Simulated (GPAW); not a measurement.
# Magnetic state of Co3Sn2S2 from several starts

A self-consistent run ends on one state, which hangs on the start. Several orders of Co3Sn2S2 are started in GPAW and their energies compared.

Main program and level: GPAW 26.7.0; PBE; plane waves with GPAW's PAW setups, scalar-relativistic.

### Step 1. The structure

The structure is trigonal, space group R-3m (No. 166). Conventional cell: a = 5.357 Å, b = 5.357 Å, c = 13.127 Å, α = 90.00°, β = 90.00°, γ = 120.00°. Co has 2 S at 2.17 Å nearest. Nearest to Sn lie 6 Co at 2.68 Å and 2 S at 2.85 Å. Nearest to Sn lie 6 Co at 2.68 Å and 6 S at 3.16 Å. Nearest to S lie 3 Co at 2.17 Å and 4 Sn at 2.85 to 3.16 Å. Farther neighbours and most contacts between anions are not listed.

Structure file:

```cif
data_structure
_symmetry_space_group_name_H-M 'P 1'
_symmetry_Int_Tables_number 1
_cell_length_a 5.3586
_cell_length_b 5.3586
_cell_length_c 5.3586
_cell_angle_alpha 59.985
_cell_angle_beta 59.985
_cell_angle_gamma 59.985
_cell_volume 108.77
loop_
_atom_site_label
_atom_site_type_symbol
_atom_site_fract_x
_atom_site_fract_y
_atom_site_fract_z
_atom_site_occupancy
Co1 Co 0.00000 0.00000 0.50000 1
Co2 Co 0.50000 0.00000 0.00000 1
Co3 Co 0.00000 0.50000 0.00000 1
Sn4 Sn 0.50000 0.50000 0.50000 1
Sn5 Sn 0.00000 0.00000 0.00000 1
S6 S 0.28300 0.28300 0.28300 1
S7 S 0.71700 0.71700 0.71700 1
```

### Step 2. Run 1 (ferro +++)

The parallel start comes first: it fits the smallest cell, keeps the most symmetry and shows whether parallel moments form.

Input file order1.py:

```python
import json
import numpy as np
from ase import Atoms
from ase.parallel import paropen, parprint
from gpaw import GPAW

atoms = Atoms(['Co', 'Co', 'Co', 'Sn', 'Sn', 'S', 'S'],
    cell=[[2.678695, 1.54654528, 4.3758],
         [-2.678695, 1.54654528, 4.3758],
         [0.0, -3.09309056, 4.3758]],
    scaled_positions=[[0.0, 0.0, 0.5],
         [0.5, 0.0, 0.0],
         [0.0, 0.5, 0.0],
         [0.5, 0.5, 0.5],
         [0.0, 0.0, 0.0],
         [0.283, 0.283, 0.283],
         [0.717, 0.717, 0.717]],
    pbc=True,
    magmoms=[2.0, 2.0, 2.0, 0.0, 0.0, 0.0, 0.0])
atoms.calc = GPAW(mode={'name': 'pw', 'ecut': 550},
    xc='PBE',
    kpts={'size': (8, 8, 8), 'gamma': True},
    occupations={'name': 'fermi-dirac', 'width': 0.05},
    convergence={'density': 1e-05, 'energy': 1e-05},
    maxiter=200,
    symmetry={'tolerance': 1e-4},
    txt='order1.txt')
e = atoms.get_potential_energy(force_consistent=True)
res = {'free_energy': e, 'energy_sigma0': atoms.get_potential_energy(), 'fermi_energy': atoms.calc.get_fermi_level()}
res['moments'] = atoms.get_magnetic_moments().tolist()
res['total'] = atoms.get_magnetic_moment()
parprint('site moments (muB):', np.round(res['moments'], 3))
parprint(f"total moment: {res['total']:.3f} muB")
parprint(f'free energy: {e:.6f} eV')
atoms.calc.write('order1.gpw')
with paropen('results.json', 'w') as f:
    json.dump(res, f)
```

The run is started by

```
OMP_NUM_THREADS=1 mpirun -n 4 gpaw python order1.py > order1.log
```

Output:

```text
site moments (muB): [ 0.345  0.345  0.345 -0.005 -0.011  0.007  0.007]
total moment: 0.967 muB
free energy: -43.452999 eV

--- order1.txt ---
Input parameters:
  mode=PW(ecut=550),
  convergence={'density': 1e-05, 'energy': 1e-05},
  kpts=MonkhorstPack(size=(8, 8, 8), gamma=True),
  maxiter=200,
  occupations=Occupations(name='fermi-dirac', width=0.05),
  symmetry=Symmetry(tolerance=0.0001),
  xc=XC(name='PBE')

Diagonalizing LCAO Hamiltonian
Converting LCAO to pw mode

           S

           Sn

           S
         Co    Co

          Co
           Sn

Atoms  # Å, Bohr magnetons
|   | symbol |         x |         y |        z |    initial magnetic moments |
|---|--------|-----------|-----------|----------|-----------------------------|
| 0 |     Co |  0.000000 | -1.546545 | 2.187900 | ( 0.0000,  0.0000,  2.0000) |
| 1 |     Co |  1.339347 |  0.773273 | 2.187900 | ( 0.0000,  0.0000,  2.0000) |
| 2 |     Co | -1.339347 |  0.773273 | 2.187900 | ( 0.0000,  0.0000,  2.0000) |
| 3 |     Sn |  0.000000 |  0.000000 | 6.563700 | ( 0.0000,  0.0000,  0.0000) |
| 4 |     Sn |  0.000000 |  0.000000 | 0.000000 | ( 0.0000,  0.0000,  0.0000) |
| 5 |      S | -0.000000 | -0.000000 | 3.715054 | ( 0.0000,  0.0000,  0.0000) |
| 6 |      S | -0.000000 | -0.000000 | 9.412346 | ( 0.0000,  0.0000,  0.0000) |

Unit cell  # Å
| periodic |         x |         y |        z |  lengths |    angles |
|----------|-----------|-----------|----------|----------|-----------|
|      yes |  2.678695 |  1.546545 | 4.375800 | 5.358622 | 59.984784 |
|      yes | -2.678695 |  1.546545 | 4.375800 | 5.358622 | 59.984784 |
|      yes |  0.000000 | -3.093091 | 4.375800 | 5.358622 | 59.984784 |

Number of symmetries: 12

BZ-sampling:
  Number of BZ points: 512
  Number of IBZ points: 65

  Monkhorst-Pack size: [8, 8, 8]
  Monkhorst-Pack shift: [0.0625, 0.0625, 0.0625]

K-points  # in reciprocal-cell coordinates
|     |                                coordinates |     weight |
|-----|--------------------------------------------|------------|
|   0 | (  0.00000000,   0.00000000,   0.00000000) | 0.00195312 |
|   1 | (  0.12500000,   0.00000000,  -0.12500000) | 0.01171875 |
|   2 | (  0.12500000,   0.00000000,   0.00000000) | 0.01171875 |
|   3 | (  0.12500000,   0.12500000,  -0.12500000) | 0.01171875 |
|   4 | (  0.12500000,   0.12500000,   0.00000000) | 0.01171875 |
|   5 | (  0.12500000,   0.12500000,   0.12500000) | 0.00390625 |
|   6 | (  0.25000000,  -0.12500000,  -0.12500000) | 0.01171875 |
|   7 | (  0.25000000,   0.00000000,  -0.25000000) | 0.01171875 |
|   8 | (  0.25000000,   0.00000000,  -0.12500000) | 0.02343750 |
|   9 | (  0.25000000,   0.00000000,   0.00000000) | 0.01171875 |
| ... |                                            |            |
|  64 | (  0.50000000,   0.50000000,   0.50000000) | 0.00195312 |

Plane wave coefficients: 3226
Cutoff: 550.0 eV

Spin-components: 2 (collinear spins)
Bands:           48
Projectors:      40
Spin-degeneracy: 1
Datatype:        complex128

Parallelization:
  kpt:    4
  domain: 1
  band:   1

Density:
  Valence electrons: 67.0
  Components: 2
  Grid points: [30 30 30]
  Charge: 0.0  # |e|

Potential:
  Grid points: [30 30 30]

species:
  Co:
    name:    Cobalt
    Z:       27.0
    valence: 9
    core:    18
    charge:  0.0  # [|e|]
    compensation charges:
      type: gauss
      rc: 0.32  # [Å]
      lmax: 2
    cutoffs:
      filter: 1.87  # [Å]
      core: 2.55  # [Å]
    projectors
    | kind |    occ | energy [eV] | rcut [Å] |
    |------|--------|-------------|----------|
    |   4s |  2.000 |      -5.469 |    1.005 |
    |   4p |  0.000 |      -1.277 |    1.058 |
    |   3d |  7.000 |      -8.205 |    1.005 |
    |    s |        |      21.742 |    1.005 |
    |    p |        |      25.934 |    1.058 |
    |    d |        |      19.007 |    1.005 |

    Using partial waves for Co as LCAO basis

  Sn:
    name:    Tin
    Z:       50.0
    valence: 14
    core:    36
    charge:  0.0  # [|e|]
    compensation charges:
      type: gauss
      rc: 0.38  # [Å]
      lmax: 2
    cutoffs:
      filter: 2.23  # [Å]
      core: 2.35  # [Å]
    projectors
    | kind |    occ | energy [eV] | rcut [Å] |
    |------|--------|-------------|----------|
    |   5s |  2.000 |     -10.538 |    1.201 |
    |   5p |  2.000 |      -3.696 |    1.270 |
    |   4d | 10.000 |     -25.845 |    1.185 |
    |    s |        |      16.674 |    1.201 |
    |    p |        |      23.515 |    1.270 |
    |    d |        |       1.367 |    1.185 |

    Using partial waves for Sn as LCAO basis

  S:
    name:    Sulfur
    Z:       16.0
    valence: 6
    core:    10
    charge:  0.0  # [|e|]
    compensation charges:
      type: gauss
      rc: 0.24  # [Å]
      lmax: 2
    cutoffs:
      filter: 1.77  # [Å]
      core: 1.66  # [Å]
    projectors
    | kind |    occ | energy [eV] | rcut [Å] |
    |------|--------|-------------|----------|
    |   3s |  2.000 |     -17.254 |    0.974 |
    |   3p |  4.000 |      -7.008 |    0.979 |
    |    s |        |       9.957 |    0.974 |
    |    p |        |      20.203 |    0.979 |
    |    d |        |       0.000 |    0.900 |

    Using partial waves for S as LCAO basis

Reference energy: -471444.756126  # eV

eigensolver:
  PPCG
  Converge bands: occupied
  niter=2

density mixing:
  MSR1-Mixer
  Pratt-step length: 0.05
  Maximum mixing coefficient: 0.75
  Old densities: 10
  SVD Regularization: 0.005
  Good broyden scale: 1.0
  Trust region scale: 1.0
  Backstep threshold: 4.0
  History deletion threshold: 6.0
  Fourier metric: weight=20.0, sigma=0.015

occupation numbers:
  Fermi-Dirac:
    width: 0.0500  # eV

poisson solver:
  ecut: 4400.0  # eV

xc functional:
  name: PBE with 2 nearest neighbor stencil

convergence criteria:
- Maximum integral of absolute [dens]ity change: 1e-05 electrons / valence electron
- Maximum [total energy] change in last 3 cyles: 1e-05 eV / valence electron
- Maximum integral of absolute [eigenst]ate change: 4e-08 eV^2 / valence electron
maximum number of iterations: 200

SCF iterations
|iter     |      energy | eigst |  dens |  magmom |
|---------|-------------|-------|-------|---------|
|iter:   1|       0s |  -46.211429 | +0.49 |       |  +6.0087|
|iter:   2|       8s |  -44.143517 | -0.89 | -0.79 |  +5.7911|
|iter:   3|      16s |  -42.941734 | -1.27 | -0.91 |  +5.0383|
|iter:   4|      25s |  -43.007843 | -1.76 | -1.14 |  +3.7766|
|iter:   5|      33s |  -43.284138 | -2.22 | -1.36 |  +2.2280|
|iter:   6|      42s |  -43.430224 | -2.42 | -1.67 |  +0.7752|
|iter:   7|      50s |  -43.433114 | -3.09 | -1.78 |  +0.9931|
|iter:   8|      59s |  -43.440454 | -3.27 | -2.20 |  +0.8234|
|iter:   9|      67s |  -43.441233 | -4.22 | -2.43 |  +0.9297|
|iter:  10|      76s |  -43.441385 | -5.07 | -2.98 |  +0.9665|
|iter:  11|      84s |  -43.441323c| -5.72 | -3.50 |  +0.9659|
|iter:  12|      92s |  -43.441295c| -6.47 | -3.93 |  +0.9678|
|iter:  13|     101s |  -43.441282c| -7.30 | -4.48 |  +0.9675|
|iter:  14|     105s |  -43.441278c| -7.69c| -4.78 |  +0.9672|
|iter:  15|     109s |  -43.441276c| -8.14c| -5.14c|  +0.9670|

Converged in 15 steps
Energy contributions relative to reference atoms: (reference = -471444.756126)

Energy contributions:
  Kinetic:          58.947327
  Coulomb:         -48.103855
  Zero:              0.055805
  External:          0.000000
  Xc:              -54.328831
  Entropy:          -0.023445
  Spinorbit:         0.000000
  ----------------------------
  Free energy:     -43.452999
  Extrapolated:    -43.441276

dipole moment: (-0.000000, 0.000000, -114.507548)  # |e|*Ang

Total magnetic moment: (0.000000, 0.000000, 0.966964)

Local magnetic moments
|        x |        y |         z |
|----------|----------|-----------|
| 0.000000 | 0.000000 |  0.345471 |  # Co   0
| 0.000000 | 0.000000 |  0.345471 |  # Co   1
| 0.000000 | 0.000000 |  0.345471 |  # Co   2
| 0.000000 | 0.000000 | -0.005283 |  # Sn   3
| 0.000000 | 0.000000 | -0.011061 |  # Sn   4
| 0.000000 | 0.000000 |  0.007125 |  # S    5
| 0.000000 | 0.000000 |  0.007125 |  # S    6

Fermi level: 9.648
Eigenvalues  # (at kpt = [0.000, 0.000, 0.000])
| band index |      eig [eV] | occ [0-1] |      eig [eV] | occ [0-1] |
|------------|---------------|-----------|---------------|-----------|
|          0 |       -12.082 |     1.000 |       -12.084 |     1.000 |
|        ... |               |           |               |           |
|         27 |         7.759 |     1.000 |         7.987 |     1.000 |
|         28 |         8.237 |     1.000 |         8.441 |     1.000 |
|         29 |         8.238 |     1.000 |         8.441 |     1.000 |
|         30 |         8.636 |     1.000 |         8.861 |     1.000 |
|         31 |         8.740 |     1.000 |         8.969 |     1.000 |
|         32 |         8.740 |     1.000 |         8.970 |     1.000 |
|         33 |         9.314 |     0.999 |         9.963 |     0.002 |
|         34 |         9.624 |     0.618 |        10.018 |     0.001 |
|         35 |         9.624 |     0.618 |        10.019 |     0.001 |
|         36 |         9.796 |     0.049 |        10.077 |     0.000 |
|         37 |        10.311 |     0.000 |        10.484 |     0.000 |
|         38 |        13.011 |     0.000 |        12.997 |     0.000 |
|         39 |        13.011 |     0.000 |        12.997 |     0.000 |
|         40 |        13.456 |     0.000 |        13.611 |     0.000 |
|         41 |        13.456 |     0.000 |        13.611 |     0.000 |
|        ... |               |           |               |           |
|         47 |        21.525 |     0.000 |        21.528 |     0.000 |

No gap
No difference between direct/indirect transitions
```

It took 2.1 min on 4 MPI ranks of Arm Neoverse V2, shared host; peak memory 1.4 GiB; 8.2 min of CPU time.

Spin moment in the augmentation sphere by atom:

```csv
atom,spin moment in the augmentation sphere (μB)
Co1,0.345
Co2,0.345
Co3,0.345
Sn4,-0.005
Sn5,-0.011
S6,0.007
S7,0.007
```

This step gave:

| Quantity | Value |
| --- | --- |
| magnetization | 0.9670 μB |
| final state | ferromagnetic |

After 15 cycles the largest moment stands at 0.345 μB.

(Continued in part 2 of 2.)

[Logs and program files are shortened in this print: banners, set-up blocks, solver, clock and traceback lines can be left out without a mark of their own.]

[Logs are printed without paths, hosts, clocks, repeated set-up lines and the standing remarks that a program may print on its own settings, such as how far it seeks lower states.]

[Hosts, paths, dates, database ids (printed as entryN), source tags and the programs' standing remarks are cut or masked in the printed files.]

[Where a cell is said to come from a database of computed structures, the database is the Materials Project.]
